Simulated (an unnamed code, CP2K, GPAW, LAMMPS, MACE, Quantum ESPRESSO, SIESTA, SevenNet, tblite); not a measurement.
# CP2K runs on glassy 52SiO2-24B2O3-12Na2O-12CaO (mol %) (84 atoms)

Aim: run glassy 52SiO2-24B2O3-12Na2O-12CaO (mol %) (84 atoms) in CP2K and see how near its forces come to a plane-wave reference.

Program: CP2K 2026.2. Level of theory: the method is named at each step. Results are calculated unless marked as measured.

## 1. The structure

The cell holds 84 atoms: 13 Si, 12 B, 6 Na, 3 Ca and 50 O. Its edges and angles: a = 9.907 Å, b = 9.907 Å, c = 9.907 Å, α = 90.0°, β = 90.0°, γ = 90.0°. 84 atoms (13 Si, 12 B, 6 Na, 3 Ca, 50 O) placed at random at 2.3 g/cm³, melted at 3000 K for 20 ps at fixed volume with the Buckingham and Coulomb pair potential of Guillot and Sator (Geochim. Cosmochim. Acta 71, 1249 (2007)) with the boron terms of Wang et al. (J. Non-Cryst. Solids 498, 294 (2018)). Quenched from 3000 K to 300 K at 50 K/ps and fixed volume, held 10 ps at zero pressure.

The yardstick, on the same geometry:

```
method                                           : Kohn-Sham DFT, PBE, PAW, plane waves (unnamed code); cutoff 420 eV, Γ point, fermi-dirac smearing of 0.05 eV; PAW set soft_2
r.m.s. force component                           : 1.154 eV/Å
longest force                                    : 5.225 eV/Å
pressure                                         : 1.028 GPa
gap (highest filled to lowest empty level) : 3.286 eV
SCF cycles                                       : 9
time                                             : 10 s on 4 threads of Arm Neoverse V2, shared host
CPU time                                         : 39 s
```

## 2. PBE, DZVP-MOLOPT-SR, 1200/50 Ry, OT DIIS

Method: Kohn-Sham DFT, PBE, GTH-PBE pseudopotentials, Gaussian and plane waves, DZVP-MOLOPT-SR-GTH, orbital transformation.

File input.inp:

```
&GLOBAL
  PROJECT cell
  RUN_TYPE ENERGY_FORCE
  PRINT_LEVEL LOW
&END GLOBAL
&FORCE_EVAL
  METHOD QS
  STRESS_TENSOR ANALYTICAL
  &DFT
    BASIS_SET_FILE_NAME BASIS_MOLOPT
    POTENTIAL_FILE_NAME GTH_POTENTIALS
    &MGRID
      CUTOFF 1200
      REL_CUTOFF 50
      NGRIDS 5
    &END MGRID
    &QS
      EPS_DEFAULT 1.0E-12
    &END QS
    &SCF
      SCF_GUESS ATOMIC
      EPS_SCF 1.0E-06
      MAX_SCF 30
      &OT
        MINIMIZER DIIS
        PRECONDITIONER FULL_ALL
        ENERGY_GAP 0.001
      &END OT
      &OUTER_SCF
        EPS_SCF 1.0E-06
        MAX_SCF 8
      &END OUTER_SCF
      &PRINT
        &RESTART OFF
        &END RESTART
      &END PRINT
    &END SCF
    &XC
      &XC_FUNCTIONAL PBE
      &END XC_FUNCTIONAL
    &END XC
    &PRINT
      &MULLIKEN ON
      &END MULLIKEN
      &HIRSHFELD ON
        SHAPE_FUNCTION DENSITY
      &END HIRSHFELD
      &MO_CUBES
        NHOMO 1
        NLUMO 4
        WRITE_CUBE F
      &END MO_CUBES
    &END PRINT
  &END DFT
  &SUBSYS
    &CELL
      A 9.90728 0.00000 0.00000
      B 0.00000 9.90728 0.00000
      C 0.00000 0.00000 9.90728
    &END CELL
    &COORD
      SCALED
      Si 0.91329 0.87729 0.51821
      Si 0.28364 0.44892 0.04252
      Si 0.76891 0.23315 0.78976
      Si 0.75657 0.84944 0.99369
      Si 0.96153 0.08840 0.30166
      Si 0.07985 0.37522 0.41590
      Si 0.26438 0.74086 0.70648
      Si 0.50762 0.04598 0.76513
      Si 0.55634 0.61140 0.42771
      Si 0.09841 0.95956 0.03928
      Si 0.47332 0.26262 0.17180
      Si 0.76253 0.35579 0.08013
      Si 0.82033 0.48194 0.59258
      B 0.92469 0.99906 0.79628
      B 0.32385 0.87648 0.96484
      B 0.39878 0.27154 0.67206
      B 0.44658 0.86705 0.55340
      B 0.63386 0.58640 0.94594
      B 0.03174 0.45467 0.15026
      B 0.55430 0.02056 0.06585
      B 0.35999 0.71004 0.15603
      B 0.99883 0.70910 0.02712
      B 0.37898 0.37256 0.44198
      B 0.39136 0.52116 0.81322
      B 0.98855 0.66030 0.74491
      Na 0.17334 0.05206 0.59746
      Na 0.12968 0.24504 0.87411
      Na 0.09602 0.71436 0.28266
      Na 0.22364 0.63931 0.43682
      Na 0.82480 0.57636 0.26565
      Na 0.27451 0.00288 0.30895
      Ca 0.59630 0.88522 0.31065
      Ca 0.63776 0.13385 0.47312
      Ca 0.67527 0.74001 0.67892
      O 0.34435 0.77851 0.27401
      O 0.68113 0.53276 0.51128
      O 0.37672 0.13781 0.71420
      O 0.91708 0.72459 0.45153
      O 0.39001 0.30809 0.30752
      O 0.44616 0.28602 0.54026
      O 0.96044 0.91389 0.67589
      O 0.51904 0.74997 0.50895
      O 0.40130 0.78763 0.04133
      O 0.72486 0.49871 0.00599
      O 0.87745 0.78092 0.08057
      O 0.26786 0.52506 0.89477
      O 0.11027 0.67996 0.67943
      O 0.62847 0.32308 0.16727
      O 0.50788 0.02778 0.93218
      O 0.37881 0.62417 0.70798
      O 0.40306 0.38061 0.75954
      O 0.89617 0.14026 0.75649
      O 0.43100 0.50768 0.43501
      O 0.95074 0.41953 0.50606
      O 0.31895 0.57565 0.14361
      O 0.51011 0.89980 0.69336
[... 24 atom lines left out ...]
      O 0.63788 0.14251 0.74242
      O 0.04746 0.21678 0.37056
      O 0.59362 0.64357 0.27115
      O 0.01084 0.57991 0.08135
    &END COORD
    &KIND Si
      BASIS_SET DZVP-MOLOPT-SR-GTH-q4
      POTENTIAL GTH-PBE-q4
    &END KIND
    &KIND B
      BASIS_SET DZVP-MOLOPT-SR-GTH-q3
      POTENTIAL GTH-PBE-q3
    &END KIND
    &KIND Na
      BASIS_SET DZVP-MOLOPT-SR-GTH-q9
      POTENTIAL GTH-PBE-q9
    &END KIND
    &KIND Ca
      BASIS_SET DZVP-MOLOPT-SR-GTH-q10
      POTENTIAL GTH-PBE-q10
    &END KIND
    &KIND O
      BASIS_SET DZVP-MOLOPT-SR-GTH-q6
      POTENTIAL GTH-PBE-q6
    &END KIND
  &END SUBSYS
  &PRINT
    &FORCES ON
    &END FORCES
    &STRESS_TENSOR ON
    &END STRESS_TENSOR
  &END PRINT
&END FORCE_EVAL
```

Launch:

```
$ OMP_NUM_THREADS=2 cp2k.psmp -i input.inp > output.txt
```

Numbers of over 12 decimals in the logs are rounded to 6 here.

The log of the run:

```text
CP2K| version string:                                       CP2K version 2026.2
 CP2K| Input file name                                                 input.inp
 GLOBAL| Basis set file name                                        BASIS_MOLOPT
 GLOBAL| Potential file name                                      GTH_POTENTIALS
 GLOBAL| Run type                                                   ENERGY_FORCE
 GLOBAL| Total number of message passing processes                             1
 GLOBAL| Number of threads for this process                                    2
 TOTAL NUMBERS AND MAXIMUM NUMBERS
  Total number of            - Atomic kinds:                                   5
                             - Atoms:                                         84
                             - Shell sets:                                    84
                             - Shells:                                       423
                             - Primitive Cartesian functions:                410
                             - Cartesian basis functions:                   1149
                             - Spherical basis functions:                   1071
  Maximum angular momentum of- Orbital basis functions:                        2
                             - Local part of the GTH pseudopotential:          2
                             - Non-local part of the GTH pseudopotential:      3
 SCF PARAMETERS         Density guess:                                    ATOMIC
                        max_scf:                                              30
                        eps_scf:                                        1.00E-06
                        Outer loop SCF in use
                        eps_scf                                         1.00E-06
                        max_scf                                                8
 Extrapolation method: initial_guess
 Number of electrons:                                                        472
[... lines left out ...]
  Step     Update method      Convergence         Total energy    Change
[... lines left out ...]
  Total energy:                                             -1287.684831
[... lines left out ...]
  Preconditioner : FULL_ALL            : diagonalization, state selective
  Precond_solver : DEFAULT
  stepsize       :    0.15000000                  energy_gap     :    0.00100000
  eps_taylor     :   0.10000E-15                  max_taylor     :             4
  ----------------------------------- OT ---------------------------------------
  Step     Update method      Convergence         Total energy    Change
[...]
5 OT DIIS     0.15E+00    0.00000105     -1287.6858754300 -8.75E-08
     6 OT DIIS     0.15E+00    0.00000031     -1287.6858754405 -1.05E-08
  *** SCF run converged in     6 steps ***
  Electronic density on regular grids:       -472.0000000000        0.0000000000
  Core density on regular grids:              471.9999999997       -0.0000000003
  Total charge density on r-space grids:       -0.0000000003
  Total charge density g-space grids:          -0.0000000003
  Overlap energy of the core charge distribution:               1.0661e-05
  Self energy of the core charge distribution:              -3261.029455
  Core Hamiltonian energy:                                    913.759530
  Hartree energy:                                            1327.025714
  Exchange-correlation energy:                               -267.441676
  Total energy:                                             -1287.685875
  outer SCF iter =    2 RMS gradient =   0.31E-06 energy =      -1287.6858754405
  outer SCF loop converged in   2 iterations or   36 steps
 !-----------------------------------------------------------------------------!
                     Mulliken Population Analysis
 #  Atom  Element  Kind  Atomic population                           Net charge
       1     Si       1          3.375712                              0.624288
       2     Si       1          3.248139                              0.751861
       3     Si       1          3.205151                              0.794849
[...]
83     O        5          6.651336                             -0.651336
      84     O        5          6.257817                             -0.257817
 # Total charge                            472.000000                 -0.000000
 !-----------------------------------------------------------------------------!
 !-----------------------------------------------------------------------------!
                           Hirshfeld Charges
  #Atom  Element  Kind  Ref Charge     Population                    Net charge
      1       Si     1       4.000          3.589                         0.411
      2       Si     1       4.000          3.500                         0.500
      3       Si     1       4.000          3.453                         0.547
[...]
83       O      5       6.000          6.383                        -0.383
     84       O      5       6.000          6.255                        -0.255
  Total Charge                                                           -0.000
 !-----------------------------------------------------------------------------!
  Eigenvalues of the occupied subspace spin            1
      -1.78638336     -1.78326731     -1.76951945     -1.76660555
      -1.75727048     -1.72836852     -1.36129188     -1.35761294
      -1.34440375     -0.76769994     -0.76545119     -0.76362411
[...]
0.12770989      0.13178412      0.13590860      0.14021359
 Fermi Energy [eV] :    3.815406
  Using OT eigensolver for additional unoccupied orbitals spin            1
  Lowest Eigenvalues of the unoccupied subspace spin            1
 WARNING : did not converge in ot_eigensolver
 number of iterations          299  exceeded maximum
 current gradient / target gradient   3.5636491242505552E-005  /    1.0000000000000001E-005
       0.25871183      0.29445232      0.29664676      0.30725186
 HOMO - LUMO gap [eV] :    3.224501
 ENERGY| Total FORCE_EVAL ( QS ) energy [hartree]          -1287.685875
 FORCES| Atomic forces [hartree/bohr]
 FORCES|   Atom     x               y               z               |f|
 FORCES|      1 -2.01066177E-02 -4.23193969E-02  2.19149930E-03   4.69042652E-02
 FORCES|      2 -3.55605706E-02  5.88305137E-02  1.21612069E-03   6.87536361E-02
 FORCES|      3  3.38521880E-03 -4.38062586E-02  4.12264259E-02   6.02500306E-02
[...]
FORCES|     83  2.23160629E-02  1.33947865E-02  3.39010908E-02   4.27400389E-02
 FORCES|     84 -1.65671717E-03 -1.19182387E-02  2.95399211E-02   3.18966466E-02
 FORCES| Sum    -8.90545484E-03 -5.53951018E-03 -2.93768467E-04
 FORCES| Total atomic force                                       1.04918825E-02
 STRESS| Analytical stress tensor [bar]
 STRESS|                        x                   y                   z
 STRESS|      x        8.39329077634E+03  -8.84630260421E+03  -9.69950942818E+03
 STRESS|      y       -8.84630260421E+03   1.95922046632E+04  -1.58231076345E+04
 STRESS|      z       -9.69950942818E+03  -1.58231076345E+04   2.40831741821E+04
 STRESS| 1/3 Trace                                             1.73562232072E+04
```

Banners, paths, timers and routine set-up lines are dropped from the logs unmarked, and long logs keep their key lines alone; longer cuts are marked.

The solver for the empty levels stopped short of its threshold, so the gap is rough.

Numbers from this run, and their distance from the reference:

- r.m.s. force component: 1.211 eV/Å
- r.m.s. difference of force components: 118.4 meV/Å
- longest difference of force vectors: 453.6 meV/Å
- force difference over r.m.s. force: 10.26 %
- slope of forces against the reference's: 1.046
- correlation of force components: 0.9962
- gap (highest filled to lowest empty level): 3.224 eV
- gap difference: -0.0613 eV
- pressure: 1.736 GPa
- pressure difference: 0.7076 GPa

Length of the force difference by element (eV/Å):

```
element  atoms  mean  most
      B     12  0.15  0.28
     Ca      3  0.19  0.25
     Na      6  0.28  0.37
      O     50  0.18  0.36
     Si     13  0.20  0.45
```

Local excerpt of 12 atoms (numbers count through the whole input) about O73, which has 4 bonded neighbours where the commonest count for O is 3; x, y, z are measured from there.

```
atom      x      y      z  distance (Å)  bonds  Hirshfeld charge (e)     Fx     Fy  Fz (eV/Å)
 O73   0.00   0.00   0.00          0.00      4                 -0.37  -3.38   0.77       0.03
 Si1   1.52  -0.42   0.02          1.57      4                  0.41  -1.03  -2.18       0.11
Ca33  -1.21   2.12  -0.43          2.48      5                  0.48   0.89   0.23       0.47
 O41   1.99  -0.06   1.58          2.54      3                 -0.27   1.19   0.14      -0.39
Ca34  -0.84  -1.78   1.61          2.54      6                  0.43   0.47   1.27       0.72
 O38   1.56  -1.93  -0.64          2.56      3                 -0.42   1.07   0.63       0.49
 O80   2.35   0.53  -0.98          2.60      3                 -0.28   2.91   0.87      -1.22
Ca32  -1.62  -0.34  -2.04          2.63      7                  0.41   0.34  -1.76       0.41
 O69   0.39   1.88  -2.11          2.85      2                 -0.40   0.41   0.09       0.00
 O42  -2.39  -1.68  -0.07          2.92      4                 -0.22   1.71  -1.15      -0.51
 O70  -2.92   0.64  -0.45          3.03      4                 -0.37  -0.15   0.07      -0.84
 O56  -2.48  -0.20   1.75          3.04      3                 -0.24   0.45   0.58       0.66
```

Forces lie 10 % from the reference's.

The forces add up to 0.54 eV/Å instead of zero, usually a sign of too coarse a grid.

## 3. PBE, DZVP-MOLOPT-SR, 1200/50 Ry, SIGN filter 1e-07, SCF 1e-07

Method: Kohn-Sham DFT, PBE, GTH-PBE pseudopotentials, Gaussian and plane waves, DZVP-MOLOPT-SR-GTH, linear-scaling purification of the density matrix.

File input.inp:

```
&GLOBAL
  PROJECT cell
  RUN_TYPE ENERGY_FORCE
  PRINT_LEVEL LOW
&END GLOBAL
&FORCE_EVAL
  METHOD QS
  STRESS_TENSOR ANALYTICAL
  &DFT
    BASIS_SET_FILE_NAME BASIS_MOLOPT
    POTENTIAL_FILE_NAME GTH_POTENTIALS
    &MGRID
      CUTOFF 1200
      REL_CUTOFF 50
      NGRIDS 5
    &END MGRID
    &QS
      EPS_DEFAULT 1.0E-10
      LS_SCF T
    &END QS
    &LS_SCF
      PURIFICATION_METHOD SIGN
      EPS_FILTER 1.0E-07
      EPS_SCF 1.0E-07
      MAX_SCF 60
      S_PRECONDITIONER ATOMIC
      MIXING_FRACTION 0.45
      REPORT_ALL_SPARSITIES F
    &END LS_SCF
    &XC
      &XC_FUNCTIONAL PBE
      &END XC_FUNCTIONAL
    &END XC
    &PRINT
      &MULLIKEN ON
      &END MULLIKEN
    &END PRINT
  &END DFT
  &SUBSYS
    &CELL
      A 9.90728 0.00000 0.00000
      B 0.00000 9.90728 0.00000
      C 0.00000 0.00000 9.90728
    &END CELL
    &COORD
      Si 9.04822 8.69156 5.13405
      Si 2.81010 4.44758 0.42126
      Si 7.61781 2.30988 7.82437
      Si 7.49555 8.41564 9.84477
      Si 9.52615 0.87580 2.98863
      Si 0.79110 3.71741 4.12044
      Si 2.61929 7.33991 6.99930
      Si 5.02913 0.45554 7.58036
      Si 5.51182 6.05731 4.23744
      Si 0.97498 9.50663 0.38916
      Si 4.68931 2.60185 1.70207
      Si 7.55460 3.52491 0.79387
      Si 8.12724 4.77471 5.87086
      B 9.16116 9.89797 7.88897
      B 3.20847 8.68353 9.55894
      B 3.95083 2.69022 6.65829
      B 4.42439 8.59011 5.48269
      B 6.27983 5.80963 9.37169
      B 0.31446 4.50454 1.48867
      B 5.49161 0.20369 0.65239
[... 60 atom lines left out ...]
      O 6.31966 1.41189 7.35536
      O 0.47020 2.14770 3.67124
      O 5.88116 6.37603 2.68636
      O 0.10739 5.74533 0.80596
    &END COORD
    &KIND Si
      BASIS_SET DZVP-MOLOPT-SR-GTH-q4
      POTENTIAL GTH-PBE-q4
    &END KIND
    &KIND B
      BASIS_SET DZVP-MOLOPT-SR-GTH-q3
      POTENTIAL GTH-PBE-q3
    &END KIND
    &KIND Na
      BASIS_SET DZVP-MOLOPT-SR-GTH-q9
      POTENTIAL GTH-PBE-q9
    &END KIND
    &KIND Ca
      BASIS_SET DZVP-MOLOPT-SR-GTH-q10
      POTENTIAL GTH-PBE-q10
    &END KIND
    &KIND O
      BASIS_SET DZVP-MOLOPT-SR-GTH-q6
      POTENTIAL GTH-PBE-q6
    &END KIND
  &END SUBSYS
  &PRINT
    &FORCES ON
    &END FORCES
    &STRESS_TENSOR ON
    &END STRESS_TENSOR
  &END PRINT
&END FORCE_EVAL
```

The log of the run:

```text
CP2K| version string:                                       CP2K version 2026.2
 CP2K| Input file name                                                 input.inp
 GLOBAL| Basis set file name                                        BASIS_MOLOPT
 GLOBAL| Potential file name                                      GTH_POTENTIALS
 GLOBAL| Run type                                                   ENERGY_FORCE
 GLOBAL| Total number of message passing processes                             1
 GLOBAL| Number of threads for this process                                    2
[... lines left out ...]
 Re-scaling the density matrix to get the right number of electrons
[... lines left out ...]
 Density matrix:  iter, mu, trace error:  1  -0.100000000   -76.999999825
 Density matrix:  iter, mu, trace error:  2  -0.090000000   -66.999999994
 Density matrix:  iter, mu, trace error:  3  -0.070000000   -51.999999969
[... lines left out ...]
 Density matrix:  iter, mu, trace error:  1   0.200000000     0.000000490
[... lines left out ...]
 Density matrix:  iter, mu, trace error:  1   0.200000000     0.000000019
[... lines left out ...]
 SCF run converged in    12 steps.
[... lines left out ...]
      84     O        5          6.257748                             -0.257748
 # Total charge                            472.000003                 -0.000003
 !-----------------------------------------------------------------------------!
 ENERGY| Total FORCE_EVAL ( QS ) energy [hartree]          -1287.685832
 FORCES| Atomic forces [hartree/bohr]
 FORCES|   Atom     x               y               z               |f|
 FORCES|      1 -2.00398327E-02 -4.46522228E-02  1.18227482E-03   4.89572637E-02
 FORCES|      2 -3.54898180E-02  5.89435164E-02  1.26858983E-03   6.88147849E-02
 FORCES|      3  3.33399778E-03 -4.36924508E-02  4.13594865E-02   6.02557293E-02
[...]
FORCES|     83  2.20860046E-02  1.32623282E-02  3.49047058E-02   4.33822479E-02
 FORCES|     84 -1.62941983E-03 -1.19119591E-02  2.95165339E-02   3.18712340E-02
 FORCES| Sum    -8.90603712E-03 -5.54014565E-03 -2.89490450E-04
 FORCES| Total atomic force                                       1.04925934E-02
 STRESS| Analytical stress tensor [bar]
 STRESS|                        x                   y                   z
 STRESS|      x        8.48819975251E+03  -8.87374574772E+03  -9.65448833462E+03
 STRESS|      y       -8.87374574772E+03   1.96919607059E+04  -1.58341135871E+04
 STRESS|      z       -9.65448833462E+03  -1.58341135871E+04   2.41839331987E+04
 STRESS| 1/3 Trace                                             1.74546978857E+04
```

Hardware: 2 threads.

Numbers from this run, and their distance from the reference:

```
r.m.s. force component                          : 1.215 eV/Å
r.m.s. difference of force components           : 122.9 meV/Å
longest difference of force vectors             : 530.4 meV/Å
force difference over r.m.s. force              : 10.65 %
slope of forces against the reference's         : 1.049
correlation of force components                 : 0.996
pressure                                        : 1.746 GPa
pressure difference                             : 0.7175 GPa
energy less the same-level run's                : 0.0139 meV/atom
r.m.s. force difference from the same-level run : 14.21 meV/Å
```

Against the first run (10 %), the force difference from the reference is 11 % (12 SCF steps against 36): another solver or mixer reaches the same state.

The forces add up to 0.54 eV/Å instead of zero, usually a sign of too coarse a grid.

(Part 1 of 2 ends here.)

[Also dropped from logs without a mark: logging warnings of Python, and SIESTA's first energy breakdown and zero terms.]

[Logs are printed without paths, hosts, clocks, repeated set-up lines and the standing remarks that a program may print on its own settings, such as how far it seeks lower states.]

[Hosts, paths, dates, database ids (printed as entryN), source tags and the programs' standing remarks are cut or masked in the printed files.]

[This study's Quantum ESPRESSO runs used version 7.5.]
